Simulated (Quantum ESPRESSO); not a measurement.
## SnS2 (P6_3mc): phonons by level of theory

Aim: how far do the phonons of SnS2 (P6_3mc) hang on the functional and the potentials?

Program: Quantum ESPRESSO 7.5. Level of theory: DFT LDA, scalar-relativistic, plane waves, PseudoDojo norm-conserving pseudopotentials. Results are calculated unless marked as measured.

## Step 1: The starting structure

Symmetry: P6_3mc, No. 186, hexagonal system. Conventional cell: a = 3.676 Å, b = 3.676 Å, c = 12.339 Å, α = 90.00°, β = 90.00°, γ = 120.00°. Sn has 6 S at 2.58 Å nearest. Nearest to S lie 3 Sn at 2.58 Å. Nearest to S lie 3 Sn at 2.58 Å. Farther neighbours and most contacts between anions are not listed.

## Step 2: A first look

Before anything dear is run, a loose run with smearing shows whether this is a metal and how far the cell is from rest.

probe.in

```
&control
   calculation = 'scf'
   prefix = 'x'
   outdir = './tmp'
   pseudo_dir = './pseudo'
   tprnfor = .true.
   tstress = .true.
   verbosity = 'high'
/
&system
   ibrav = 4
   celldm(1) = 6.94634388
   celldm(3) = 3.3567635
   nat = 6
   ntyp = 2
   ecutwfc = 72.0
   occupations = 'smearing'
   smearing = 'gaussian'
   degauss = 0.01
/
&electrons
   conv_thr = 1.0d-07
   mixing_beta = 0.7
   electron_maxstep = 100
/
ATOMIC_SPECIES
 Sn    118.7100  Sn.upf
 S      32.0600  S.upf
ATOMIC_POSITIONS crystal
 Sn     0.333333330   0.666666670   0.625010070
 Sn     0.666666670   0.333333330   0.125010070
 S      0.666666670   0.333333330   0.743404120
 S      0.333333330   0.666666670   0.243404120
 S      0.000000000   0.000000000   0.006587810
 S      0.000000000   0.000000000   0.506587810
K_POINTS automatic
 6 6 2 0 0 0
```

Launch:

```sh
> OMP_NUM_THREADS=1 mpirun -n 4 pw.x -nk 4 -in probe.in > probe.out
```

The program printed:

```text
[banners, grids, parts of the stress and lines that vanish by symmetry left out]
Program PWSCF v.7.5
     bravais-lattice index     =            4
     lattice parameter (alat)  =       6.9463  a.u.
[...]
kinetic-energy cutoff     =      72.0000  Ry
     charge density cutoff     =     288.0000  Ry
     scf convergence threshold =      1.0E-07
[...]
Exchange-correlation= SLA  PW   NOGX NOGC
                           (   1   4   0   0   0   0   0)
[...]
12 Sym. Ops. (no inversion) found ( 6 have fractional translation)
[...]
(     0          1          0      )
                  (     0          0          1      )
[...]
(  0.0000000  1.0000000  0.0000000 )
                  (  0.0000000  0.0000000  1.0000000 )
[...]
(     0         -1          0      )       (  0.0000000 )
[...]
number of k points=    14  Gaussian smearing, width (Ry)=  0.0100
[...]
End of self-consistent calculation
[...]
the Fermi energy is     6.1099 ev
!    total energy              =    -402.94912815 Ry
[...]
convergence has been achieved in   8 iterations
[...]
atom    1 type  1   force =     0.00000000    0.00000000   -0.00000141
     atom    2 type  1   force =     0.00000000    0.00000000   -0.00000141
     atom    3 type  2   force =     0.00000000    0.00000000   -0.00189686
     atom    4 type  2   force =    -0.00000000   -0.00000000   -0.00189686
     atom    5 type  2   force =     0.00000000    0.00000000    0.00189827
     atom    6 type  2   force =    -0.00000000   -0.00000000    0.00189827
[...]
Total force =     0.003795     Total SCF correction =     0.000530
[...]
total   stress  (Ry/bohr**3)                   (kbar)     P=      -21.12
[...]
XML data file, charge density, pseudopotentials, collected wavefunctions

   JOB DONE.
```

It took 18 s on 4 MPI ranks of Arm Neoverse V2, shared host.

This step gave:

```
volume per atom   : 24.06 Å³
pressure          : -2.112 GPa
gap on the k-mesh : 1.219 eV
```

A gap of 1.2 eV opens on this mesh, so the crystal is taken as an insulator; the start stands at -2.1 GPa.

## Step 3: Relaxation

The relaxation runs at a cutoff a fifth above that of the response, since stress converges more slowly with the basis than frequencies do. Forces and stress are brought to rest with tight thresholds.

relax.in

```
&control
   calculation = 'vc-relax'
   prefix = 'x'
   outdir = './tmp'
   pseudo_dir = './pseudo'
   tprnfor = .true.
   tstress = .true.
   forc_conv_thr = 2.0d-05
   etot_conv_thr = 1.0d-07
   nstep = 40
/
&system
   ibrav = 4
   celldm(1) = 6.94634388
   celldm(3) = 3.3567635
   nat = 6
   ntyp = 2
   ecutwfc = 86
   occupations = 'fixed'
   nbnd = 28
/
&electrons
   conv_thr = 1.0d-11
   mixing_beta = 0.7
   electron_maxstep = 100
/
&ions
/
&cell
   press_conv_thr = 0.2
/
ATOMIC_SPECIES
 Sn    118.7100  Sn.upf
 S      32.0600  S.upf
ATOMIC_POSITIONS crystal
 Sn     0.333333330   0.666666670   0.625010070
 Sn     0.666666670   0.333333330   0.125010070
 S      0.666666670   0.333333330   0.743404120
 S      0.333333330   0.666666670   0.243404120
 S      0.000000000   0.000000000   0.006587810
 S      0.000000000   0.000000000   0.506587810
K_POINTS automatic
 6 6 2 0 0 0
```

Launch:

```sh
> OMP_NUM_THREADS=1 mpirun -n 4 pw.x -nk 4 -in relax.in > relax.out
```

The program printed:

```text
[banners, grids, parts of the stress and lines that vanish by symmetry left out]
[banner, memory and clock lines left out]
Program PWSCF v.7.5

[...]
kinetic-energy cutoff     =      86.0000  Ry
     charge density cutoff     =     344.0000  Ry
     scf convergence threshold =      1.0E-11
[...]
energy convergence thresh.=      1.0E-07
     force convergence thresh. =      2.0E-05
     press convergence thresh. =      2.0E-01
     Exchange-correlation= SLA  PW   NOGX NOGC
                           (   1   4   0   0   0   0   0)
[...]
12 Sym. Ops. (no inversion) found ( 6 have fractional translation)
[...]
number of k points=    14
[...]
End of self-consistent calculation
[...]
highest occupied, lowest unoccupied level (ev):     5.5094    6.7286
!    total energy              =    -402.94917997 Ry
[...]
convergence has been achieved in  13 iterations
[...]
atom    1 type  1   force =     0.00000000    0.00000000    0.00004003
     atom    2 type  1   force =     0.00000000    0.00000000    0.00004003
     atom    3 type  2   force =     0.00000000    0.00000000   -0.00195762
     atom    4 type  2   force =     0.00000000    0.00000000   -0.00195762
     atom    5 type  2   force =     0.00000000    0.00000000    0.00191759
     atom    6 type  2   force =     0.00000000    0.00000000    0.00191759
     Total force =     0.003876     Total SCF correction =     0.000008
[...]
total   stress  (Ry/bohr**3)                   (kbar)     P=      -21.12
[...]
number of bfgs steps    =   0
[...]
CELL_PARAMETERS (alat=  6.94634388)
[...]
ATOMIC_POSITIONS (crystal)
Sn               0.3333333300        0.6666666700        0.6250117867
Sn               0.6666666700        0.3333333300        0.1250117867
S                0.6666666700        0.3333333300        0.7433201642
S                0.3333333300        0.6666666700        0.2433201642
[...]
New effective cutoffs (rho, wfc):  346.66   86.67
[...]
End of self-consistent calculation
[...]
highest occupied, lowest unoccupied level (ev):     5.6397    6.8840
!    total energy              =    -402.95042922 Ry
[...]
convergence has been achieved in   8 iterations
[...]
atom    1 type  1   force =     0.00000000   -0.00000000    0.00001010
     atom    2 type  1   force =    -0.00000000    0.00000000    0.00001010
     atom    3 type  2   force =     0.00000000   -0.00000000    0.00223931
     atom    4 type  2   force =    -0.00000000    0.00000000    0.00223931
     atom    5 type  2   force =     0.00000000    0.00000000   -0.00224941
     atom    6 type  2   force =     0.00000000    0.00000000   -0.00224941
     Total force =     0.004489     Total SCF correction =     0.000004
[...]
total   stress  (Ry/bohr**3)                   (kbar)     P=      -12.80
[...]
number of bfgs steps    =   1
[...]
CELL_PARAMETERS (alat=  6.94634388)
[...]
ATOMIC_POSITIONS (crystal)
[...]
New effective cutoffs (rho, wfc):  350.85   87.72
[...]
End of self-consistent calculation
[...]
highest occupied, lowest unoccupied level (ev):     5.8488    7.1051
!    total energy              =    -402.95130063 Ry
[...]
convergence has been achieved in   8 iterations
[...]
atom    1 type  1   force =     0.00000000    0.00000000   -0.00001541
     atom    2 type  1   force =     0.00000000    0.00000000   -0.00001541
[...]
number of bfgs steps    =  13
[...]
highest occupied, lowest unoccupied level (ev):     7.1628    7.9691
!    total energy              =    -402.95523054 Ry
[...]
convergence has been achieved in   8 iterations
[...]
Total force =     0.000249     Total SCF correction =     0.000002
[...]
total   stress  (Ry/bohr**3)                   (kbar)     P=       -0.39
[...]
number of bfgs steps    =  14
[...]
highest occupied, lowest unoccupied level (ev):     7.1648    7.9740
!    total energy              =    -402.95523129 Ry
[...]
convergence has been achieved in   7 iterations
[...]
Total force =     0.000095     Total SCF correction =     0.000001
[...]
total   stress  (Ry/bohr**3)                   (kbar)     P=       -0.02
[...]
number of bfgs steps    =  15
[...]
New effective cutoffs (rho, wfc):  400.92  100.35
[...]
highest occupied, lowest unoccupied level (ev):     7.1653    7.9747
!    total energy              =    -402.95523131 Ry
[...]
convergence has been achieved in   6 iterations
[...]
Total force =     0.000038     Total SCF correction =     0.000001
[...]
total   stress  (Ry/bohr**3)                   (kbar)     P=        0.00
[...]
number of bfgs steps    =  16
[...]
small trust_radius: resetting bfgs history
[...]
CELL_PARAMETERS (alat=  6.94634388)
[...]
ATOMIC_POSITIONS (crystal)
[...]
New effective cutoffs (rho, wfc):  400.92  100.35
[...]
End of self-consistent calculation
[...]
highest occupied, lowest unoccupied level (ev):     7.1653    7.9747
!    total energy              =    -402.95523131 Ry
[...]
convergence has been achieved in   5 iterations
[...]
atom    5 type  2   force =    -0.00000000    0.00000000    0.00000382
     atom    6 type  2   force =    -0.00000000   -0.00000000    0.00000382
     Total force =     0.000019     Total SCF correction =     0.000000
[...]
total   stress  (Ry/bohr**3)                   (kbar)     P=        0.00
[...]
bfgs converged in  18 scf cycles and  17 bfgs steps
[...]
End of BFGS Geometry Optimization
     Final enthalpy           =    -402.9552313135 Ry
     File ./tmp/x.bfgs deleted, as requested
[...]
CELL_PARAMETERS (alat=  6.94634388)
[...]
ATOMIC_POSITIONS (crystal)
[...]
S                0.0000000000        0.0000000000       -0.0037109670
S               -0.0000000000       -0.0000000000        0.4962890330
[...]
Final scf calculation at the relaxed structure.
[...]
kinetic-energy cutoff     =      86.0000  Ry
     charge density cutoff     =     344.0000  Ry
     scf convergence threshold =      1.0E-13
[...]
press convergence thresh. =      2.0E-01
     Exchange-correlation= SLA  PW   NOGX NOGC
                           (   1   4   0   0   0   0   0)
[...]
12 Sym. Ops. (no inversion) found ( 6 have fractional translation)
[...]
number of k points=    14
[...]
End of self-consistent calculation
[...]
highest occupied, lowest unoccupied level (ev):     7.1653    7.9747
!    total energy              =    -402.95522293 Ry
[...]
convergence has been achieved in  17 iterations
[...]
atom    1 type  1   force =     0.00000000    0.00000000   -0.00001086
     atom    2 type  1   force =     0.00000000   -0.00000000   -0.00001086
     atom    3 type  2   force =    -0.00000000   -0.00000000    0.00000690
     atom    4 type  2   force =     0.00000000    0.00000000    0.00000690
     atom    5 type  2   force =     0.00000000    0.00000000    0.00000396
     atom    6 type  2   force =     0.00000000    0.00000000    0.00000396
     Total force =     0.000019     Total SCF correction =     0.000000
[...]
total   stress  (Ry/bohr**3)                   (kbar)     P=       -0.01
[...]
XML data file, charge density, pseudopotentials, collected wavefunctions
```

It took 8.1 min on 4 MPI ranks.

Relaxation path:

```tsv
step	energy less that of the first step (eV)	largest force (eV/Å)	pressure (GPa)	volume (Å³)
1	0.0000	0.0503	-2.11	144.39
2	-0.0170	0.0578	-1.28	142.84
3	-0.0289	0.1767	-0.16	140.60
4	-0.0324	0.1801	0.12	139.74
5	-0.0380	0.1308	0.28	138.51
6	-0.0424	0.0464	0.17	137.53
7	-0.0462	0.0216	-0.05	136.87
8	-0.0499	0.0588	-0.20	136.31
9	-0.0553	0.0899	-0.32	135.49
10	-0.0628	0.1155	-0.41	134.29
11	-0.0722	0.1307	-0.42	132.54
12	-0.0797	0.1173	-0.27	130.11
13	-0.0812	0.0796	-0.29	130.40
14	-0.0822	0.0217	-0.15	130.64
15	-0.0823	0.0036	-0.04	130.58
16	-0.0823	0.0013	0.00	130.54
17	-0.0823	0.0006	0.00	130.53
18	-0.0823	0.0003	0.00	130.53
19	-0.0822	0.0003	0.00	130.53
```

```tsv
conventional cell, symmetrised	before	after	change
a (Å)	3.676	3.636	-1.1 %
b (Å)	3.676	3.636	-1.1 %
c (Å)	12.339	11.403	-7.6 %
volume (Å³/atom)	24.06	21.76	-9.6 %
```

The atoms that moved most (Å, as changes of fractional coordinates times the final cell):

```tsv
atom	dx	dy	dz	length
S5	0.000	0.000	-0.117	0.117
S6	0.000	0.000	-0.117	0.117
S4	0.000	0.000	0.116	0.116
S3	0.000	0.000	0.116	0.116
```

The relaxed structure:

```
Sn S
1.0
     3.63563    0.00000    0.00000
    -1.81782    3.14855    0.00000
     0.00000    0.00000   11.40332
Sn S
2 4
Direct
  0.33333 0.66667 0.62511
  0.66667 0.33333 0.12511
  0.66667 0.33333 0.75360
  0.33333 0.66667 0.25360
  0.00000 0.00000 0.99629
  0.00000 0.00000 0.49629
```

The last row of the table of steps is pw.x's closing run on a basis chosen anew for the final cell, so its energy can jump.

Numbers from this step:

```yaml
volume_per_atom: 21.76 Å³
pressure: -0.001 GPa
gap_on_the_k_mesh: 0.8094 eV
```

The volume changes by -9.6 % from the cell with which this run began.

## Step 4: Self-consistent run for the response

The response is built on this ground state, so it is converged far tighter than an energy would need. With a gap, occupations are fixed, which also allows the response to an electric field.

scf.in

```
&control
   calculation = 'scf'
   prefix = 'x'
   outdir = './tmp'
   pseudo_dir = './pseudo'
   tprnfor = .true.
   tstress = .true.
/
&system
   ibrav = 4
   celldm(1) = 6.87035074
   celldm(3) = 3.13654306
   nat = 6
   ntyp = 2
   ecutwfc = 72.0
   occupations = 'fixed'
   nbnd = 28
/
&electrons
   conv_thr = 1.0d-12
   mixing_beta = 0.7
   electron_maxstep = 100
/
ATOMIC_SPECIES
 Sn    118.7100  Sn.upf
 S      32.0600  S.upf
ATOMIC_POSITIONS crystal
 Sn     0.333333333   0.666666667   0.625112586
 Sn     0.666666667   0.333333333   0.125112586
 S      0.666666667   0.333333333   0.753600381
 S      0.333333333   0.666666667   0.253600381
 S      0.000000000   0.000000000  -0.003710967
 S      0.000000000   0.000000000   0.496289033
K_POINTS automatic
 6 6 2 0 0 0
```

Launch:

```sh
> OMP_NUM_THREADS=1 mpirun -n 4 pw.x -nk 4 -in scf.in > scf.out
```

The program printed:

```text
[banners, grids, parts of the stress and lines that vanish by symmetry left out]
[banner, memory and clock lines left out]
Program PWSCF v.7.5

[...]
kinetic-energy cutoff     =      72.0000  Ry
     charge density cutoff     =     288.0000  Ry
     scf convergence threshold =      1.0E-12
[...]
Exchange-correlation= SLA  PW   NOGX NOGC
                           (   1   4   0   0   0   0   0)
[...]
12 Sym. Ops. (no inversion) found ( 6 have fractional translation)
[...]
number of k points=    14
[...]
End of self-consistent calculation
[...]
highest occupied, lowest unoccupied level (ev):     7.1653    7.9747
!    total energy              =    -402.95517117 Ry
[...]
convergence has been achieved in  14 iterations
[...]
atom    1 type  1   force =     0.00000000    0.00000000   -0.00001091
     atom    2 type  1   force =    -0.00000000    0.00000000   -0.00001091
     atom    3 type  2   force =     0.00000000    0.00000000    0.00000663
     atom    4 type  2   force =     0.00000000    0.00000000    0.00000663
     atom    5 type  2   force =    -0.00000000    0.00000000    0.00000428
     atom    6 type  2   force =     0.00000000    0.00000000    0.00000428
     Total force =     0.000019     Total SCF correction =     0.000002
[...]
total   stress  (Ry/bohr**3)                   (kbar)     P=       -0.07
[...]
XML data file, charge density, pseudopotentials, collected wavefunctions
```

Elapsed: 24 s, on 4 MPI ranks.

This step gave:

```yaml
pressure: -0.007000 GPa
```

The cell stands at -0.0070 GPa, close enough for phonons.

[end of part 1 of 5]

[Host names and launcher messages were left out of these logs when they were recorded.]

[Logs are printed without paths, hosts, clocks, repeated set-up lines and the standing remarks that a program may print on its own settings, such as how far it seeks lower states.]

[Hosts, paths, dates, database ids (printed as entryN), source tags and the programs' standing remarks are cut or masked in the printed files.]
